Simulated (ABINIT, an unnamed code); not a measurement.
# Excitons of AlP (F-43m) on ever denser meshes, part 2 of 3

Aim: the absorption spectrum of AlP (F-43m) with electron-hole interaction, and what each part of the kernel does.

ABINIT 10.8.3 and the unnamed code; PBE and many-body steps on it, plane waves. Known limits of the many-body steps: not at the basis limit; bindings not settled in the k mesh.

So far. Step 5 (Excitons): The lowest state lies at 3.806 eV, 0.242 eV under the direct gap. Step 6 (Triplet (no exchange term)): The lowest triplet lies at 3.793 eV; without spin-orbit coupling triplets are dark, so no spectrum is read.

**7. Beyond Tamm-Dancoff**

Level of this step: Bethe-Salpeter equation on PBE with a scissors shift, plane waves, norm-conserving pseudopotentials (ABINIT).

run.abi reads:

```
acell 3*1.0 Angstrom
rprim 
  -0.000000000000 2.736483713000 2.736483713000
  2.736483713000 -0.000000000000 2.736483713000
  2.736483713000 2.736483713000 -0.000000000000
ntypat 2
znucl 13 15
natom 2
typat 1 2
xred 
  0.000000000000 0.000000000000 0.000000000000
  0.750000000000 0.750000000000 0.750000000000
pp_dirpath "pseudos"
pseudos "Al.upf, P.upf"
ecut 18
ngkpt 6 6 6
nshiftk 1
shiftk 0 0 0
kptopt 1
chksymbreak 0
istwfk *1
occopt 1
irdwfk 1
optdriver 99
bs_calctype 1
mbpt_sciss 0.825 eV
bs_loband 3
nband 6
bs_exchange_term 1
bs_coulomb_term 11
bs_coupling 1
bs_algorithm 1
bs_freq_mesh 0 8 0.05 eV
zcut 0.15 eV
ecuteps 4
ecutwfn 12
inclvkb 2
irdscr 1
indata_prefix "in"
outdata_prefix "out"
tmpdata_prefix "tmp"
```

Launch:

```
OMP_NUM_THREADS=1 mpirun -n 4 abinit run.abi > log
```

Numbers of over 12 decimals in the logs are rounded to 6 here.

The log of the run:

```text
.Version 10.8.3 of ABINIT. v10.8.2 released Aug 2026.

 Symmetries : space group F-4 3 m (#216); Bravais cF (face-center cubic)
[... echo of the input left out ...]
== DATASET  1 ==================================================================
-   mpi_nproc: 4, omp_nthreads: 1 (-1 if OMP is not activated)

--- !DatasetInfo
iteration_state: {dtset: 1, }
dimensions: {natom: 2, nkpt: 16, mband: 6, nsppol: 1, nspinor: 1, nspden: 1, mpw: 568, }
cutoff_energies: {ecut:  12.0, pawecutdg:  -1.0, }
electrons: {nelect:   8.00000000E+00, charge:   0.00000000E+00, occopt:   1.00000000E+00, tsmear:   1.00000000E-02, }

 Exciton: Calculation of dielectric properties by solving the Bethe-Salpeter equation
 in frequency domain and reciprocal space on a transitions basis set.
 Based on a program developed by L. Reining, V. Olevano, F. Sottile,
 S. Albrecht, and G. Onida. Incorporated in ABINIT by M. Giantomassi.

.Using double precision arithmetic ; gwpc =  8

[... cell and pseudopotentials left out ...]
--------------------------------------------------------------------------------

 ==== K-mesh for the wavefunctions ====
 Number of points in the irreducible wedge :    16
[... list of points left out ...]
 Together with 24 symmetry operations and time-reversal symmetry
 yields   216 points in the full Brillouin Zone.

 ==== Q-mesh for the screening function ====
 Number of points in the irreducible wedge :    16
[... list of points left out ...]
 Together with 24 symmetry operations and time-reversal symmetry
 yields   216 points in the full Brillouin Zone.

 vcoul_init : cutoff-mode = AUXILIARY_FUNCTION
 q-points for optical limit:   1
     1)      0.000010    0.000020    0.000030
 setmesh: FFT mesh size selected  =    18x   18x   18
[...]
q = (  0.950345  0.000000  0.000000) [r.l.u.]
 q = (  0.000000  0.950345  0.000000) [r.l.u.]
 q = (  0.000000  0.000000  0.950345) [r.l.u.]
 q = ( -0.000000  0.823023  0.823023) [r.l.u.]
 q = (  0.823023  0.000000  0.823023) [r.l.u.]
 q = (  0.823023  0.823023  0.000000) [r.l.u.]
 Number of electrons calculated from density =    7.9998; Expected =    8.0000
 average of density, n =  0.028925
 r_s =    2.0209
 omega_plasma =   16.4057 [eV]

. Writing resonant excitonic Hamiltonian on file out_BSR; file size=   0.01 [Gb].
. Writing coupling excitonic Hamiltonian on file out_BSC; file size=   0.01 [Gb].
. Direct diagonalization of the full excitonic Hamiltonian, Matrix size= 1728
. Using LAPACK sequential version to solve FHv = ev with H positive definite.
 First excitonic eigenvalue:    3.81 [eV].
 Last  excitonic eigenvalue:   10.49 [eV].

 GW  direct gap       4.05  0.00 [eV]
 EXC direct gap       3.81  0.00 [eV]
 EXC binding energy   0.24  0.00 [eV]

 Excitonic eigenvalues up to the GW energy gap [eV]
865 (  3.81  0.00)
866 (  3.81  0.00)

 Macroscopic dielectric function:
 omega [eV] <KS_RPA_nlf>  <GW_RPA_nlf>  <BSE>
   0.0000   8.1988   0.0000   7.0724   0.0000   7.4374  -0.0000
   0.0500   8.1998   0.0057   7.0730   0.0033   7.4381   0.0044
   0.1000   8.2026   0.0114   7.0746   0.0067   7.4403   0.0087
[...]
0.4000   8.2597   0.0463   7.1080   0.0270   7.4842   0.0355
   0.4500   8.2761   0.0524   7.1176   0.0305   7.4967   0.0401

 Writing KS-RPA macroscopic dielectric function without local fields to file: out_RPA_NLF_MDF
 Writing GW-RPA macroscopic dielectric function without local fields to file: out_GW_NLF_MDF
 Writing EXC Macroscopic dielectric function to file: out_EXC_MDF

== END DATASET(S) ==============================================================
================================================================================

 -outvars: echo values of variables after computation  --------
           etotal      0.0000000000E+00
            nband           6
             nkpt          16
          spgroup         216
 [... the other variables as echoed above ...]

 Calculation completed.
```

4 MPI ranks of Intel Xeon 6975P-C (Granite Rapids), shared host.

This step gave:

```
direct gap of the transition levels              : 4.048 eV
transitions in the window                        : 864
lowest state                                     : 3.81 eV
binding of the lowest state below the direct gap : 0.2375 eV
Coulomb term of one mesh cell                    : 0.2373 eV
```

The binding is 1.0 times the screened Coulomb term of one mesh cell (0.24 eV), so it is not shown settled.

The lowest state lies at 3.810 eV, 0.238 eV under the direct gap.

The ε₂ has structure finer than the step of the table below, so its rows give means over 0.25 eV, whole bins alone (the curve runs from 0 to 7.95 eV). Peaks (eV: height): BSE 4.150: 27.5, 5.050: 26.7; no electron-hole interaction 5.350: 39.0; Kohn-Sham, no shift 4.550: 38.8.

Mean over the three Cartesian directions of q; broadening 0.15 eV; transition window only. Limits: finite bands, cutoff and mesh; exciton not shown settled in the k mesh. The ε₂ by photon energy; means over each step:

| photon energy (eV) | BSE | no electron-hole interaction | Kohn-Sham, no shift |
| --- | --- | --- | --- |
| 0.25 | 0.0221 | 0.0168 | 0.0287 |
| 0.50 | 0.0450 | 0.0340 | 0.0586 |
| 0.75 | 0.0697 | 0.0523 | 0.0913 |
| 1.00 | 0.0972 | 0.0723 | 0.128 |
| 1.25 | 0.129 | 0.0947 | 0.172 |
| 1.50 | 0.167 | 0.121 | 0.227 |
| 1.75 | 0.214 | 0.151 | 0.298 |
| 2.00 | 0.275 | 0.189 | 0.394 |
| 2.25 | 0.357 | 0.236 | 0.533 |
| 2.50 | 0.473 | 0.298 | 0.754 |
| 2.75 | 0.648 | 0.383 | 1.16 |
| 3.00 | 0.938 | 0.505 | 2.13 |
| 3.25 | 1.50 | 0.693 | 4.64 |
| 3.50 | 2.90 | 1.02 | 11.9 |
| 3.75 | 7.57 | 1.73 | 17.4 |
| 4.00 | 19.3 | 3.72 | 19.5 |
| 4.25 | 23.8 | 8.90 | 24.5 |
| 4.50 | 19.8 | 16.8 | 34.3 |
| 4.75 | 22.8 | 18.3 | 18.4 |
| 5.00 | 25.4 | 23.1 | 8.35 |
| 5.25 | 14.0 | 31.8 | 7.19 |
| 5.50 | 6.14 | 25.3 | 6.93 |
| 5.75 | 4.76 | 9.93 | 5.66 |
| 6.00 | 4.87 | 7.06 | 5.62 |
| 6.25 | 4.20 | 7.19 | 5.90 |
| 6.50 | 4.04 | 6.10 | 5.38 |
| 6.75 | 4.60 | 5.44 | 4.68 |
| 7.00 | 4.53 | 5.89 | 5.10 |
| 7.25 | 4.11 | 5.55 | 3.96 |
| 7.50 | 4.47 | 4.88 | 2.37 |
| 7.75 | 4.48 | 5.02 | 1.04 |

**8. RPA with local fields (no direct term)**

Changes to run.abi since step 7:

```diff
@@ -26,9 +26,9 @@
 mbpt_sciss 0.825 eV
-bs_loband 3
-nband 6
+bs_loband 2
+nband 7
 bs_exchange_term 1
-bs_coulomb_term 11
-bs_coupling 1
-bs_algorithm 1
-bs_freq_mesh 0 8 0.05 eV
+bs_coulomb_term 0
+bs_coupling 0
+bs_algorithm 2
+bs_freq_mesh 0 10 0.1 eV
 zcut 0.15 eV
@@ -38,2 +38,4 @@
 irdscr 1
+bs_haydock_niter 300
+bs_haydock_tol -0.02 0
 indata_prefix "in"
```

The log of the run:

```text
.Version 10.8.3 of ABINIT. v10.8.2 released Aug 2026.

 Symmetries : space group F-4 3 m (#216); Bravais cF (face-center cubic)
[... echo of the input left out ...]
== DATASET  1 ==================================================================
-   mpi_nproc: 4, omp_nthreads: 1 (-1 if OMP is not activated)

--- !DatasetInfo
iteration_state: {dtset: 1, }
dimensions: {natom: 2, nkpt: 16, mband: 7, nsppol: 1, nspinor: 1, nspden: 1, mpw: 568, }
cutoff_energies: {ecut:  12.0, pawecutdg:  -1.0, }
[...]
0.1000   9.1417   0.0122   7.9027   0.0072   7.4379   0.0062
   0.2000   9.1538   0.0245   7.9098   0.0144   7.4440   0.0124
[...]
0.8000   9.4058   0.1049   8.0570   0.0605   7.5705   0.0519
   0.9000   9.4804   0.1204   8.0999   0.0689   7.6074   0.0592

== END DATASET(S) ==============================================================
================================================================================

 -outvars: echo values of variables after computation  --------
           etotal      0.0000000000E+00
            nband           7
             nkpt          16
          spgroup         216
 [... the other variables as echoed above ...]

 Calculation completed.
```

This step gave:

| Property | Result |
| --- | --- |
| direct gap of the transition levels | 4.048 eV |
| transitions in the window | 1944 |

**9. Dielectric constant by perturbation theory**

This step: unnamed code; DFT, PBE, linear response to an electric field, plane waves, PAW.

The response to a uniform field gives ε∞, a yardstick for the screening that GW builds on its mesh.

input.yaml reads:

```yaml
crystal:
  lattice:
    - [0.0, 2.736483713, 2.736483713]
    - [2.736483713, 0.0, 2.736483713]
    - [2.736483713, 2.736483713, 0.0]
  atoms:
    - { symbol: Al, position: [0.0, 0.0, 0.0] }
    - { symbol: P, position: [0.75, 0.75, 0.75] }
kpoints:
  mp_grid: { grid: [8, 8, 8] }
hamiltonian:
  xc: pbe
scf:
  occupations: { method: fixed }
dielectric: {}
```

Launch:

```
dft run input.yaml --threads 4 --pin off --max-ram 14745MiB --backend cpu --events-out ev --progress --plain --runs-dir out
```

The log of the run:

```text
Engine: dft, x86_64-unknown-linux-gnu
Pseudopotentials: kind: paw
Pseudopotential: Al, paw, valence charge 3, recommended cutoff 420 eV (normal), Al.paw
Pseudopotential: P, paw, valence charge 5, recommended cutoff 420 eV (normal), P.paw
Functional definition: PBE
  parameter kappa = 0.804
  parameter beta = 0.066725
  exchange = pbe_x(kappa = kappa, mu = beta*pi^2/3)
  correlation = pbe_c(beta = beta)
[...]
site 0:
         2.23409   -0.00000    0.00000
         0.00000    2.23409    0.00000
        -0.00000    0.00000    2.23409
    site 1:
        -2.23409    0.00000   -0.00000
        -0.00000   -2.23409   -0.00000
         0.00000   -0.00000   -2.23409
  Z* charge neutrality: 3.614e-4 e pre-enforcement
  solved inside a basis spanned on kpoints, on 8×8×8 k-points, its susceptibility summed on 12×12×12: ε∞ is read to err by 2.2e-2, Z* by 7.6e-3 e (field_mesh: kpoints solves on kpoints); Z* is corrected for what the basis lacks
[key lines of the parts left out:]
SCF converged after 7 iterations
Free energy (F): -1294.439346 eV
Fermi energy:    4.976535 eV
```

It took 5.7 s on 4 threads; peak memory 0.47 GiB.

The field response gives a mean ε∞ of 8.09, which the model screening below takes as its input.

**10. Model screening**

This step: ABINIT 10.8.3; Bethe-Salpeter equation on PBE with a scissors shift, plane waves, norm-conserving pseudopotentials.

Changes to run.abi since step 8:

```diff
@@ -29,3 +29,3 @@
 bs_exchange_term 1
-bs_coulomb_term 0
+bs_coulomb_term 21
 bs_coupling 0
@@ -37,3 +37,4 @@
 inclvkb 2
-irdscr 1
+mdf_epsinf 8.09
+irdden 1
 bs_haydock_niter 300
```

Launch:

```
OMP_NUM_THREADS=1 mpirun -n 4 abinit run.abi > log
```

The log of the run:

```text
.Version 10.8.3 of ABINIT. v10.8.2 released Aug 2026.

 Symmetries : space group F-4 3 m (#216); Bravais cF (face-center cubic)
[... echo of the input left out ...]
== DATASET  1 ==================================================================
-   mpi_nproc: 4, omp_nthreads: 1 (-1 if OMP is not activated)

--- !DatasetInfo
iteration_state: {dtset: 1, }
dimensions: {natom: 2, nkpt: 16, mband: 7, nsppol: 1, nspinor: 1, nspden: 1, mpw: 568, }
cutoff_energies: {ecut:  12.0, pawecutdg:  -1.0, }
[...]
0.1000   9.1417   0.0122   7.9027   0.0072   8.4236   0.0093
   0.2000   9.1538   0.0245   7.9098   0.0144   8.4329   0.0187
[...]
0.8000   9.4058   0.1049   8.0570   0.0605   8.6250   0.0794
   0.9000   9.4804   0.1204   8.0999   0.0689   8.6815   0.0909

== END DATASET(S) ==============================================================
================================================================================

 -outvars: echo values of variables after computation  --------
           etotal      0.0000000000E+00
            nband           7
             nkpt          16
          spgroup         216
 [... the other variables as echoed above ...]

 Calculation completed.
```

Hardware: 4 MPI ranks.

This step gave:

```yaml
direct_gap_of_the_transition_levels: 4.048 eV
transitions_in_the_window: 1944
coulomb_term_of_one_mesh_cell: 0.2444 eV
```

The ε₂ has structure finer than the step of the table below, so its rows give means over 0.5 eV, whole bins alone (the curve runs from 0 to 10 eV). Peaks (eV: height): BSE 4.20: 25.8, 5.00: 29.6, 7.80: 8.81; no electron-hole interaction 5.40: 38.0; Kohn-Sham, no shift 4.50: 38.7.

Mean over the three Cartesian directions of q; broadening 0.15 eV; transition window only. Limits: finite bands, cutoff and mesh; exciton not shown settled in the k mesh. The ε₂ by photon energy; means over each step:

```csv
photon energy (eV),BSE,no electron-hole interaction,"Kohn-Sham, no shift"
0.5,0.0483,0.0369,0.0632
1.0,0.104,0.0783,0.138
1.5,0.178,0.130,0.244
2.0,0.292,0.204,0.425
2.5,0.501,0.322,0.830
3.0,1.00,0.547,2.63
3.5,3.52,1.15,11.8
4.0,17.4,4.45,20.2
4.5,21.7,15.7,29.7
5.0,25.2,23.7,10.8
5.5,8.43,24.8,9.77
6.0,6.86,9.38,6.95
6.5,5.56,8.89,7.28
7.0,5.56,7.08,8.61
7.5,6.69,7.25,4.00
8.0,6.21,8.00,2.03
8.5,2.73,2.84,1.20
9.0,2.24,1.70,0.787
9.5,1.45,1.01,0.474
```

**11. Empty states on the mesh, 8×8×8 mesh, 18 bands**

This step: DFT, PBE, plane waves, norm-conserving pseudopotentials.

run.abi reads:

```
acell 3*1.0 Angstrom
rprim 
  -0.000000000000 2.736483713000 2.736483713000
  2.736483713000 -0.000000000000 2.736483713000
  2.736483713000 2.736483713000 -0.000000000000
ntypat 2
znucl 13 15
natom 2
typat 1 2
xred 
  0.000000000000 0.000000000000 0.000000000000
  0.750000000000 0.750000000000 0.750000000000
pp_dirpath "pseudos"
pseudos "Al.upf, P.upf"
ecut 18
ngkpt 8 8 8
nshiftk 1
shiftk 0.11 0.21 0.31
kptopt 3
chksymbreak 0
iscf -2
irdden 1
istwfk *1
nband 18
nbdbuf 4
tolwfr 1e-09
nstep 60
prtvol 0
indata_prefix "in"
outdata_prefix "out"
tmpdata_prefix "tmp"
```

The log of the run:

```text
.Version 10.8.3 of ABINIT. v10.8.2 released Aug 2026.

 Symmetries : space group F-4 3 m (#216); Bravais cF (face-center cubic)
[... echo of the input left out ...]
== DATASET  1 ==================================================================
-   mpi_nproc: 4, omp_nthreads: 1 (-1 if OMP is not activated)

--- !DatasetInfo
iteration_state: {dtset: 1, }
dimensions: {natom: 2, nkpt: 512, mband: 18, nsppol: 1, nspinor: 1, nspden: 1, mpw: 1022, }
cutoff_energies: {ecut:  18.0, pawecutdg:  -1.0, }
[...]
-0.28232    0.13501    0.13760    0.13833    0.26027    0.30504    0.30693    0.30757
   0.45874    0.46219    0.51750    0.58788    0.58934    0.59273    0.73749    1.00071
   1.00326    1.00838
 prteigrs : prtvol=0 or 1, do not print more k-points.

== END DATASET(S) ==============================================================
================================================================================

 -outvars: echo values of variables after computation  --------
            nband          18
             nkpt         512
          spgroup         216
 [... the other variables as echoed above ...]

 Calculation completed.
```

Numbers from this step:

```
gap                                                           : 1.628 eV
k of the valence top                                          : 0.0138, 0.0263, 0.0388
k of the conduction bottom                                    : 0.0138, -0.4737, -0.4612
least direct gap                                              : 3.318 eV
k points computed                                             : 512
lowest point of the top converged band, above the valence top : 12.36 eV
```

On this mesh the gap is 1.628 eV.

**12. Denser, shifted k mesh (8×8×8)**

This step: Bethe-Salpeter equation on PBE with a scissors shift, plane waves, norm-conserving pseudopotentials.

Changes to run.abi since step 11:

```diff
@@ -20,10 +20,23 @@
 chksymbreak 0
-iscf -2
+istwfk *1
+occopt 1
+irdwfk 1
+optdriver 99
+bs_calctype 1
+mbpt_sciss 0.825 eV
+bs_loband 2
+nband 8
+bs_exchange_term 1
+bs_coulomb_term 21
+bs_coupling 0
+bs_algorithm 2
+bs_freq_mesh 0 10 0.1 eV
+zcut 0.15 eV
+ecuteps 3
+ecutwfn 12
+inclvkb 2
+mdf_epsinf 8.09
 irdden 1
-istwfk *1
-nband 18
-nbdbuf 4
-tolwfr 1e-09
-nstep 60
-prtvol 0
+bs_haydock_niter 300
+bs_haydock_tol -0.02 0
 indata_prefix "in"
```

The log of the run:

```text
.Version 10.8.3 of ABINIT. v10.8.2 released Aug 2026.

 Symmetries : space group F-4 3 m (#216); Bravais cF (face-center cubic)
[... echo of the input left out ...]
== DATASET  1 ==================================================================
-   mpi_nproc: 4, omp_nthreads: 1 (-1 if OMP is not activated)

--- !DatasetInfo
iteration_state: {dtset: 1, }
dimensions: {natom: 2, nkpt: 512, mband: 8, nsppol: 1, nspinor: 1, nspden: 1, mpw: 561, }
cutoff_energies: {ecut:  12.0, pawecutdg:  -1.0, }
[...]
0.1000   8.6135   0.0102   7.5082   0.0062   8.1463   0.0085
   0.2000   8.6237   0.0204   7.5144   0.0124   8.1548   0.0170
[...]
0.8000   8.8335   0.0870   7.6404   0.0517   8.3286   0.0717
   0.9000   8.8954   0.0996   7.6771   0.0588   8.3796   0.0820

== END DATASET(S) ==============================================================
================================================================================

 -outvars: echo values of variables after computation  --------
           etotal      0.0000000000E+00
            nband           8
             nkpt         512
          spgroup         216
 [... the other variables as echoed above ...]

 Calculation completed.
```

This step gave:

```yaml
direct_gap_of_the_transition_levels: 4.143 eV
transitions_in_the_window: 6144
coulomb_term_of_one_mesh_cell: 0.1833 eV
```

**13. Empty states on the mesh, 10×10×10 mesh, 18 bands**

This step: DFT, PBE, plane waves, norm-conserving pseudopotentials.

run.abi reads:

```
acell 3*1.0 Angstrom
rprim 
  -0.000000000000 2.736483713000 2.736483713000
  2.736483713000 -0.000000000000 2.736483713000
  2.736483713000 2.736483713000 -0.000000000000
ntypat 2
znucl 13 15
natom 2
typat 1 2
xred 
  0.000000000000 0.000000000000 0.000000000000
  0.750000000000 0.750000000000 0.750000000000
pp_dirpath "pseudos"
pseudos "Al.upf, P.upf"
ecut 18
ngkpt 10 10 10
nshiftk 1
shiftk 0.11 0.21 0.31
kptopt 3
chksymbreak 0
iscf -2
irdden 1
istwfk *1
nband 18
nbdbuf 4
tolwfr 1e-09
nstep 60
prtvol 0
indata_prefix "in"
outdata_prefix "out"
tmpdata_prefix "tmp"
```

The log of the run:

```text
.Version 10.8.3 of ABINIT. v10.8.2 released Aug 2026.

 Symmetries : space group F-4 3 m (#216); Bravais cF (face-center cubic)
[... echo of the input left out ...]
== DATASET  1 ==================================================================
-   mpi_nproc: 4, omp_nthreads: 1 (-1 if OMP is not activated)

--- !DatasetInfo
iteration_state: {dtset: 1, }
dimensions: {natom: 2, nkpt: 1000, mband: 18, nsppol: 1, nspinor: 1, nspden: 1, mpw: 1022, }
cutoff_energies: {ecut:  18.0, pawecutdg:  -1.0, }
[...]
-0.28248    0.13631    0.13800    0.13846    0.25918    0.30532    0.30654    0.30695
   0.46000    0.46224    0.51668    0.58806    0.58900    0.59120    0.73609    1.00370
   1.00551    1.00883
 prteigrs : prtvol=0 or 1, do not print more k-points.

== END DATASET(S) ==============================================================
================================================================================

 -outvars: echo values of variables after computation  --------
            nband          18
             nkpt        1000
          spgroup         216
 [... the other variables as echoed above ...]

 Calculation completed.
```

Numbers from this step:

```
gap                                                           : 1.614 eV
k of the valence top                                          : 0.011, 0.021, 0.031
k of the conduction bottom                                    : 0.011, -0.479, -0.469
least direct gap                                              : 3.285 eV
k points computed                                             : 1000
lowest point of the top converged band, above the valence top : 12.32 eV
```

On this mesh the gap is 1.614 eV.

(Part 2 of 3 ends here.)

[Paths, hosts, dates, memory and timing lines, banners, echoed tables and standing remarks are left out of the program output.]

[Logs are printed without paths, hosts, clocks, repeated set-up lines and the standing remarks that a program may print on its own settings, such as how far it seeks lower states.]

[Runs of the session that timed out or met a known fault of the program may be left out.]

[Hosts, paths, dates, database ids (printed as entryN), source tags and the programs' standing remarks are cut or masked in the printed files.]

[G0W0 gaps are taken among the corrected bands and points alone; a level outside them can change the order at an edge.]

[Where the unnamed code stands beside ABINIT at settings called matched, ABINIT's density can come from a denser mesh and the files from another edition; pairs whose starting gaps differed by over 0.03 eV were left out, so agreement reads better than it is.]
